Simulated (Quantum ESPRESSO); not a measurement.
**CaC2: deformation potentials from strained cells**

Aim: how do the band edges of CaC2 move and split under small strains? The cell was relaxed beforehand at this level; its volume lies 4.2 % under that of the starting entry.

Calculated with Quantum ESPRESSO 7.5; DFT PBEsol, scalar-relativistic, plane waves, PseudoDojo stringent norm-conserving pseudopotentials.

Report form: the programs' logs are mostly left out.

### Step 1. The structure

Symmetry: Immm, No. 71, orthorhombic system. Conventional cell: a = 3.731 Å, b = 4.846 Å, c = 5.261 Å, α = 90.00°, β = 90.00°, γ = 90.00°. Nearest to Ca lie 8 C at 2.59 to 2.70 Å. Nearest to C lie 1 C at 1.26 Å and 4 Ca at 2.59 to 2.70 Å. Farther neighbours are not listed.

### Step 2. Ground state

The self-consistent density of the unstrained cell, on which its band runs build.

Contents of scf.in:

```
&CONTROL
  calculation = 'scf'
  prefix      = 'x'
  outdir      = './tmp'
  pseudo_dir  = './pseudo'
  tprnfor     = .true.
  tstress     = .true.
/
&SYSTEM
  ibrav       = 0
  nat         = 3
  ntyp        = 2
  ecutwfc     = 82.0
  occupations = 'fixed'
  nbnd        = 11
/
&ELECTRONS
  conv_thr         = 1.0d-12
  mixing_beta      = 0.7
  electron_maxstep = 100
/
ATOMIC_SPECIES
 Ca     40.0780  Ca.upf
 C      12.0110  C.upf
CELL_PARAMETERS angstrom
    -1.865517651    2.422785114    2.630573866
     1.865517651   -2.422785114    2.630573866
     1.865517651    2.422785114   -2.630573866
ATOMIC_POSITIONS crystal
 Ca     0.000000000   0.000000000   0.000000000
 C      0.370160565   0.500000000   0.870160565
 C      0.629839435   0.500000000   0.129839435
K_POINTS automatic
 8 8 8 0 0 0
```

The run is started by

```bash
$ OMP_NUM_THREADS=1 mpirun -n 4 pw.x -nk 4 -in scf.in > scf.out
```

It took 32 s on 4 MPI ranks of Arm Neoverse V1, shared host; peak memory 0.09 GiB.

Numbers from this step:

* free energy: -1378.1114 eV
* energy per atom: -459.3705 eV
* volume per atom: 15.85 Å³
* pressure: -0.02300 GPa
* gap on the ground-state mesh: 2.142 eV

At this level the gap is 2.14 eV on the k-mesh of the self-consistent run, which can miss the band edges.

### Step 3. Effective masses

The curvature is taken from levels at small steps around each extremum, in 13 directions and at two step lengths.

Contents of bands.in:

```
&CONTROL
  verbosity = 'high'
  calculation = 'bands'
  prefix      = 'x'
  outdir      = './tmp'
  pseudo_dir  = './pseudo'
/
&SYSTEM
  nbnd = 18
  ibrav       = 0
  nat         = 3
  ntyp        = 2
  ecutwfc     = 82.0
  occupations = 'fixed'
/
&ELECTRONS
  diago_full_acc = .true.
  diago_thr_init = 1.0d-9
  conv_thr         = 1.0d-12
  mixing_beta      = 0.7
  electron_maxstep = 100
/
ATOMIC_SPECIES
 Ca     40.0780  Ca.upf
 C      12.0110  C.upf
CELL_PARAMETERS angstrom
    -1.865517651    2.422785114    2.630573866
     1.865517651   -2.422785114    2.630573866
     1.865517651    2.422785114   -2.630573866
ATOMIC_POSITIONS crystal
 Ca     0.000000000   0.000000000   0.000000000
 C      0.370160565   0.500000000   0.870160565
 C      0.629839435   0.500000000   0.129839435
K_POINTS crystal
 212
   0.000000000  0.000000000  0.000000000 1
  -0.002375251  0.002375251  0.002375251 1
   0.003084786 -0.003084786  0.003084786 1
   0.003349351  0.003349351 -0.003349351 1
   0.000501717 -0.000501717  0.003860829 1
  -0.003860829  0.003860829 -0.000501717 1
   0.000688793  0.004047905 -0.000688793 1
  -0.004047905 -0.000688793  0.004047905 1
      [... 204 more points cut here ...]
```

The run is started by

```bash
$ OMP_NUM_THREADS=1 mpirun -n 4 pw.x -nk 4 -in bands.in > bands.out
```

The job ended after 52 s (4 MPI ranks; peak memory 0.08 GiB; 3.4 min of CPU time).

This step gave:

* gap: 2.130 eV
* least direct gap at the extrema: 2.447 eV

Principal masses from central differences at 0.008 and 0.03 1/Å; none where several bands meet, where no mass tensor could be fitted or where the gap at the point is too small for a parabola; 0.04 and 0.08 1/Å away from Γ, extrapolated to zero step, since the plane-wave count jumps with k. Band extrema:

```
      band       point      k1       k2      k3  valleys in the zone  degeneracy  E - E_VBM (eV)  direct gap there (eV)  m1 (m_e)  m2 (m_e)  m3 (m_e)  DOS mass of one valley (m_e)  conductivity mass (m_e)  non-parabolicity (1/eV)
conduction           Γ       0        0       0                    1           1            2.13                  2.447     0.385     0.571      1.35                         0.666                    0.589                        -
conduction           T       0        0    -0.5                    2           1           2.417                  3.217     0.376     0.392      2.61                         0.727                    0.536                        -
   valence  Γ-Y_0 0.57  0.2653  -0.2653  0.2653                    2           1               0                   4.23     0.519       1.8      2.63                          1.35                     1.05                        -
   valence           Γ       0        0       0                    1           1         -0.3169                  2.447     0.884      1.64      2.02                          1.43                     1.34                        -
```

The refined gap is 2.130 eV, 12 meV under the value on the ground-state mesh, which misses an extremum.

### Step 4. Ground state of the strained cell: uniform, +1 %

Uniform scaling of the cell gives the volume potentials and the stiffness against it.

The cell differs from the one that the last finished run ended in (a 4.034 → 4.074 Å, b 4.034 → 4.074 Å, c 4.034 → 4.074 Å).

Contents of relax.in:

```
&CONTROL
  calculation   = 'relax'
  prefix        = 'x'
  outdir        = './tmp'
  pseudo_dir    = './pseudo'
  tprnfor       = .true.
  tstress       = .true.
  forc_conv_thr = 1.5d-04
  etot_conv_thr = 1.0d-06
  nstep         = 40
/
&SYSTEM
  ibrav       = 0
  nat         = 3
  ntyp        = 2
  ecutwfc     = 82.0
  occupations = 'fixed'
  nbnd        = 11
/
&ELECTRONS
  conv_thr         = 1.0d-10
  mixing_beta      = 0.7
  electron_maxstep = 100
/
&IONS
/
ATOMIC_SPECIES
 Ca     40.0780  Ca.upf
 C      12.0110  C.upf
CELL_PARAMETERS angstrom
    -1.884172828    2.447012965    2.656879605
     1.884172828   -2.447012965    2.656879605
     1.884172828    2.447012965   -2.656879605
ATOMIC_POSITIONS crystal
 Ca     0.000000000   0.000000000   0.000000000
 C      0.370160565   0.500000000   0.870160565
 C      0.629839435   0.500000000   0.129839435
K_POINTS automatic
 6 6 6 0 0 0
```

The run is started by

```bash
$ OMP_NUM_THREADS=1 mpirun -n 4 pw.x -nk 4 -in relax.in > relax.out
```

Run time: 45 s. Hardware: 4 MPI ranks; peak memory 0.15 GiB.

Step by step:

```
step  energy less that of the first step (eV)  largest force (eV/Å)
   1                                   0.0000                0.8159
   2                                   0.0164                1.8822
   3                                  -0.0045                0.0290
   4                                  -0.0045                0.0010
```

The relaxed structure:

```xyz
3
Lattice="-1.8842 2.4470 2.6569 1.8842 -2.4470 2.6569 1.8842 2.4470 -2.6569" Properties=species:S:1:pos:R:3 pbc="T T T"
Ca    0.0000    0.0000    0.0000
C     1.8842    1.8170    0.0000
C     0.0000    0.6300    2.6569
```

The relaxation ends 1.5 meV an atom lower, with a largest force of 9.8e-4 eV/Å.

### Step 5. Strained cell: uniform, +1 %

The levels at the band extrema in this cell.

Contents of bands.in:

```
&CONTROL
  verbosity = 'high'
  calculation   = 'bands'
  prefix        = 'x'
  outdir        = './tmp'
  pseudo_dir    = './pseudo'
/
&SYSTEM
  nbnd = 15
  ibrav       = 0
  nat         = 3
  ntyp        = 2
  ecutwfc     = 82.0
  occupations = 'fixed'
/
&ELECTRONS
  diago_full_acc = .true.
  diago_thr_init = 1.0d-9
  conv_thr         = 1.0d-10
  mixing_beta      = 0.7
  electron_maxstep = 100
/
ATOMIC_SPECIES
 Ca     40.0780  Ca.upf
 C      12.0110  C.upf
CELL_PARAMETERS angstrom
    -1.884172828    2.447012965    2.656879605
     1.884172828   -2.447012965    2.656879605
     1.884172828    2.447012965   -2.656879605
ATOMIC_POSITIONS crystal
 Ca     0.000000000   0.000000000   0.000000000
 C      0.371272867   0.500000000   0.871272867
 C      0.628727133   0.500000000   0.128727133
K_POINTS crystal
 4
   0.000000000  0.000000000  0.000000000 1
   0.500000000  0.500000000  0.000000000 1
   0.000000000  0.000000000  0.500000000 1
  -0.265336933  0.265336933 -0.265336933 1
```

The run is started by

```bash
$ OMP_NUM_THREADS=1 mpirun -n 4 pw.x -nk 4 -in bands.in > bands.out
```

The job ended after 2 s (4 MPI ranks; peak memory 0.15 GiB).

From the highest filled level of the list; bands 1 to 9 are filled. Levels at the listed points:

```
     k1      k2       k3  band 7 (eV)  band 8 (eV)  band 9 (eV)  band 10 (eV)  band 11 (eV)  band 12 (eV)
      0       0        0       -2.276      -0.5609      -0.2976         2.218         3.541         5.579
    0.5     0.5        0       -1.444       -1.177      -0.7481         2.497         3.776          7.04
      0       0      0.5       -1.444       -1.177      -0.7481         2.497         3.776          7.04
-0.2653  0.2653  -0.2653       -1.675      -0.9694            0         4.237         5.153         6.384
```

### Step 6. Ground state of the strained cell: uniform, -1 %

The same strain reversed: the difference of the two runs gives the linear term.

The cell differs from the one that the last finished run ended in (a 4.074 → 3.993 Å, b 4.074 → 3.993 Å, c 4.074 → 3.993 Å).

relax.in, as its differences from that of step 4:

```diff
@@ -30,5 +30,5 @@
 CELL_PARAMETERS angstrom
-    -1.884172828    2.447012965    2.656879605
-     1.884172828   -2.447012965    2.656879605
-     1.884172828    2.447012965   -2.656879605
+    -1.846862474    2.398557263    2.604268127
+     1.846862474   -2.398557263    2.604268127
+     1.846862474    2.398557263   -2.604268127
 ATOMIC_POSITIONS crystal
```

The run is started by

```bash
$ OMP_NUM_THREADS=1 mpirun -n 4 pw.x -nk 4 -in relax.in > relax.out
```

The job ended after 43 s (4 MPI ranks; peak memory 0.15 GiB).

Relaxation path:

```
step  energy less that of the first step (eV)  largest force (eV/Å)
   1                                   0.0000                0.8767
   2                                   0.0195                1.8614
   3                                  -0.0047                0.0330
   4                                  -0.0047                0.0011
```

Final coordinates:

```
Ca C
1.0
    -1.84686    2.39856    2.60427
     1.84686   -2.39856    2.60427
     1.84686    2.39856   -2.60427
Ca C
1 2
Direct
  0.00000 0.00000 0.00000
  0.36904 0.50000 0.86904
  0.63096 0.50000 0.13096
```

The relaxation ends 1.6 meV an atom lower, with a largest force of 0.0011 eV/Å.

### Step 7. Strained cell: uniform, -1 %

bands.in, as its differences from that of step 5:

```diff
@@ -26,9 +26,9 @@
 CELL_PARAMETERS angstrom
-    -1.884172828    2.447012965    2.656879605
-     1.884172828   -2.447012965    2.656879605
-     1.884172828    2.447012965   -2.656879605
+    -1.846862474    2.398557263    2.604268127
+     1.846862474   -2.398557263    2.604268127
+     1.846862474    2.398557263   -2.604268127
 ATOMIC_POSITIONS crystal
  Ca     0.000000000   0.000000000   0.000000000
- C      0.371272867   0.500000000   0.871272867
- C      0.628727133   0.500000000   0.128727133
+ C      0.369039835   0.500000000   0.869039835
+ C      0.630960165   0.500000000   0.130960165
 K_POINTS crystal
```

The run is started by

```bash
$ OMP_NUM_THREADS=1 mpirun -n 4 pw.x -nk 4 -in bands.in > bands.out
```

The job ended after 2 s (4 MPI ranks; peak memory 0.15 GiB; 7.7 s of CPU time).

From the highest filled level of the list; bands 1 to 9 are filled. Levels at the listed points:

```
     k1      k2       k3  band 7 (eV)  band 8 (eV)  band 9 (eV)  band 10 (eV)  band 11 (eV)  band 12 (eV)
      0       0        0       -2.295      -0.5732      -0.3381         2.036         3.435         5.694
    0.5     0.5        0       -1.532        -1.23      -0.8553          2.33         3.763         7.284
      0       0      0.5       -1.532        -1.23      -0.8553          2.33         3.763         7.284
-0.2653  0.2653  -0.2653       -1.781       -1.085            0          4.22         5.242         6.438
```

### Step 8. Ground state of the strained cell: along x, +1 %

A stretch along x gives the potentials and stresses for that axis.

The cell differs from the one that the last finished run ended in (a 3.993 → 4.042 Å, b 3.993 → 4.042 Å, c 3.993 → 4.042 Å, α 124.9 → 124.4°, γ 98.6 → 98.8°).

relax.in, as its differences from that of step 6:

```diff
@@ -30,5 +30,5 @@
 CELL_PARAMETERS angstrom
-    -1.846862474    2.398557263    2.604268127
-     1.846862474   -2.398557263    2.604268127
-     1.846862474    2.398557263   -2.604268127
+    -1.884172828    2.422785114    2.630573866
+     1.884172828   -2.422785114    2.630573866
+     1.884172828    2.422785114   -2.630573866
 ATOMIC_POSITIONS crystal
```

The run is started by

```bash
$ OMP_NUM_THREADS=1 mpirun -n 4 pw.x -nk 4 -in relax.in > relax.out
```

Run time: 37 s. Hardware: 4 MPI ranks; peak memory 0.15 GiB; 2.5 min of CPU time.

Hardly anything moved in the relaxation; the energy changed by under 0.2 meV an atom.

### Step 9. Strained cell: along x, +1 %

bands.in, as its differences from that of step 7:

```diff
@@ -26,9 +26,9 @@
 CELL_PARAMETERS angstrom
-    -1.846862474    2.398557263    2.604268127
-     1.846862474   -2.398557263    2.604268127
-     1.846862474    2.398557263   -2.604268127
+    -1.884172828    2.422785114    2.630573866
+     1.884172828   -2.422785114    2.630573866
+     1.884172828    2.422785114   -2.630573866
 ATOMIC_POSITIONS crystal
  Ca     0.000000000   0.000000000   0.000000000
- C      0.369039835   0.500000000   0.869039835
- C      0.630960165   0.500000000   0.130960165
+ C      0.370096181   0.500000000   0.870096181
+ C      0.629903819   0.500000000   0.129903819
 K_POINTS crystal
```

The run is started by

```bash
$ OMP_NUM_THREADS=1 mpirun -n 4 pw.x -nk 4 -in bands.in > bands.out
```

Wall time 2.2 s (4 MPI ranks); peak memory 0.15 GiB.

From the highest filled level of the list; bands 1 to 9 are filled. Levels at the listed points:

```
     k1      k2       k3  band 7 (eV)  band 8 (eV)  band 9 (eV)  band 10 (eV)  band 11 (eV)  band 12 (eV)
      0       0        0       -2.311      -0.5827      -0.3556         2.155          3.45         5.618
    0.5     0.5        0       -1.481       -1.216      -0.7757         2.416         3.778          7.13
      0       0      0.5       -1.481       -1.216      -0.7757         2.416         3.778          7.13
-0.2653  0.2653  -0.2653       -1.719       -1.063            0         4.187         5.206         6.348
```

### Step 10. Ground state of the strained cell: along x, -1 %

The opposite sign, so that central differences cancel the even orders.

The cell differs from the one that the last finished run ended in (a 4.042 → 4.025 Å, b 4.042 → 4.025 Å, c 4.042 → 4.025 Å, α 124.4 → 125.4°, β 106.4 → 106.0°, γ 98.8 → 98.4°).

relax.in, as its differences from that of step 8:

```diff
@@ -30,5 +30,5 @@
 CELL_PARAMETERS angstrom
-    -1.884172828    2.422785114    2.630573866
-     1.884172828   -2.422785114    2.630573866
-     1.884172828    2.422785114   -2.630573866
+    -1.846862474    2.422785114    2.630573866
+     1.846862474   -2.422785114    2.630573866
+     1.846862474    2.422785114   -2.630573866
 ATOMIC_POSITIONS crystal
```

The run is started by

```bash
$ OMP_NUM_THREADS=1 mpirun -n 4 pw.x -nk 4 -in relax.in > relax.out
```

Elapsed: 37 s, on 4 MPI ranks; peak memory 0.15 GiB.

Hardly anything moved in the relaxation; the energy changed by under 0.2 meV an atom.

### Step 11. Strained cell: along x, -1 %

bands.in, as its differences from that of step 9:

```diff
@@ -26,9 +26,9 @@
 CELL_PARAMETERS angstrom
-    -1.884172828    2.422785114    2.630573866
-     1.884172828   -2.422785114    2.630573866
-     1.884172828    2.422785114   -2.630573866
+    -1.846862474    2.422785114    2.630573866
+     1.846862474   -2.422785114    2.630573866
+     1.846862474    2.422785114   -2.630573866
 ATOMIC_POSITIONS crystal
  Ca     0.000000000   0.000000000   0.000000000
- C      0.370096181   0.500000000   0.870096181
- C      0.629903819   0.500000000   0.129903819
+ C      0.370230970   0.500000000   0.870230970
+ C      0.629769030   0.500000000   0.129769030
 K_POINTS crystal
```

The run is started by

```bash
$ OMP_NUM_THREADS=1 mpirun -n 4 pw.x -nk 4 -in bands.in > bands.out
```

Run time: 2 s. Hardware: 4 MPI ranks; peak memory 0.15 GiB.

From the highest filled level of the list; bands 1 to 9 are filled. Levels at the listed points:

```
     k1      k2       k3  band 7 (eV)  band 8 (eV)  band 9 (eV)  band 10 (eV)  band 11 (eV)  band 12 (eV)
      0       0        0       -2.295      -0.5516      -0.2766         2.104         3.533         5.655
    0.5     0.5        0       -1.494        -1.19      -0.8251         2.417         3.763         7.215
      0       0      0.5       -1.494        -1.19      -0.8251         2.417         3.763         7.215
-0.2653  0.2653  -0.2653       -1.736      -0.9859            0         4.272         5.191         6.475
```

### Step 12. Ground state of the strained cell: along y, +1 %

A stretch along y gives the potentials and stresses for that axis.

The cell differs from the one that the last finished run ended in (a 4.025 → 4.048 Å, b 4.025 → 4.048 Å, c 4.025 → 4.048 Å, α 125.4 → 125.1°, β 106.0 → 105.6°, γ 98.4 → 98.9°).

relax.in, as its differences from that of step 10:

```diff
@@ -30,5 +30,5 @@
 CELL_PARAMETERS angstrom
-    -1.846862474    2.422785114    2.630573866
-     1.846862474   -2.422785114    2.630573866
-     1.846862474    2.422785114   -2.630573866
+    -1.865517651    2.447012965    2.630573866
+     1.865517651   -2.447012965    2.630573866
+     1.865517651    2.447012965   -2.630573866
 ATOMIC_POSITIONS crystal
```

The run is started by

```bash
$ OMP_NUM_THREADS=1 mpirun -n 4 pw.x -nk 4 -in relax.in > relax.out
```

Wall time 46 s (4 MPI ranks); peak memory 0.15 GiB; 3 min of CPU time.

The relaxation ends 1.7 meV an atom lower, with a largest force of 0.0012 eV/Å.

### Step 13. Strained cell: along y, +1 %

bands.in, as its differences from that of step 11:

```diff
@@ -26,9 +26,9 @@
 CELL_PARAMETERS angstrom
-    -1.846862474    2.422785114    2.630573866
-     1.846862474   -2.422785114    2.630573866
-     1.846862474    2.422785114   -2.630573866
+    -1.865517651    2.447012965    2.630573866
+     1.865517651   -2.447012965    2.630573866
+     1.865517651    2.447012965   -2.630573866
 ATOMIC_POSITIONS crystal
  Ca     0.000000000   0.000000000   0.000000000
- C      0.370230970   0.500000000   0.870230970
- C      0.629769030   0.500000000   0.129769030
+ C      0.371351144   0.500000000   0.871351144
+ C      0.628648856   0.500000000   0.128648856
 K_POINTS crystal
```

The run is started by

```bash
$ OMP_NUM_THREADS=1 mpirun -n 4 pw.x -nk 4 -in bands.in > bands.out
```

Elapsed: 2.1 s, on 4 MPI ranks; peak memory 0.15 GiB.

From the highest filled level of the list; bands 1 to 9 are filled. Levels at the listed points:

```
     k1      k2       k3  band 7 (eV)  band 8 (eV)  band 9 (eV)  band 10 (eV)  band 11 (eV)  band 12 (eV)
      0       0        0       -2.295      -0.5422      -0.2683         2.148         3.557         5.662
    0.5     0.5        0        -1.45       -1.166      -0.7849         2.475         3.787         7.118
      0       0      0.5        -1.45       -1.166      -0.7849         2.475         3.787         7.118
-0.2653  0.2653  -0.2653       -1.684      -0.9514            0         4.243         5.154         6.442
```

### Step 14. Ground state of the strained cell: along y, -1 %

The cell differs from the one that the last finished run ended in (a 4.048 → 4.019 Å, b 4.048 → 4.019 Å, c 4.048 → 4.019 Å, α 125.1 → 124.7°, β 105.6 → 106.7°, γ 98.9 → 98.2°).

relax.in, as its differences from that of step 12:

```diff
@@ -30,5 +30,5 @@
 CELL_PARAMETERS angstrom
-    -1.865517651    2.447012965    2.630573866
-     1.865517651   -2.447012965    2.630573866
-     1.865517651    2.447012965   -2.630573866
+    -1.865517651    2.398557263    2.630573866
+     1.865517651   -2.398557263    2.630573866
+     1.865517651    2.398557263   -2.630573866
 ATOMIC_POSITIONS crystal
```

The run is started by

```bash
$ OMP_NUM_THREADS=1 mpirun -n 4 pw.x -nk 4 -in relax.in > relax.out
```

Wall time 45 s (4 MPI ranks); peak memory 0.15 GiB; 3 min of CPU time.

The relaxation ends 1.8 meV an atom lower, with a largest force of 0.0013 eV/Å.

(Part 1 of 2 ends here.)

[Launcher and loader lines and one remark on files are left out of these logs.]

[Logs are printed without paths, hosts, clocks, repeated set-up lines and the standing remarks that a program may print on its own settings, such as how far it seeks lower states.]

[Hosts, paths, dates, database ids (printed as entryN), source tags and the programs' standing remarks are cut or masked in the printed files.]
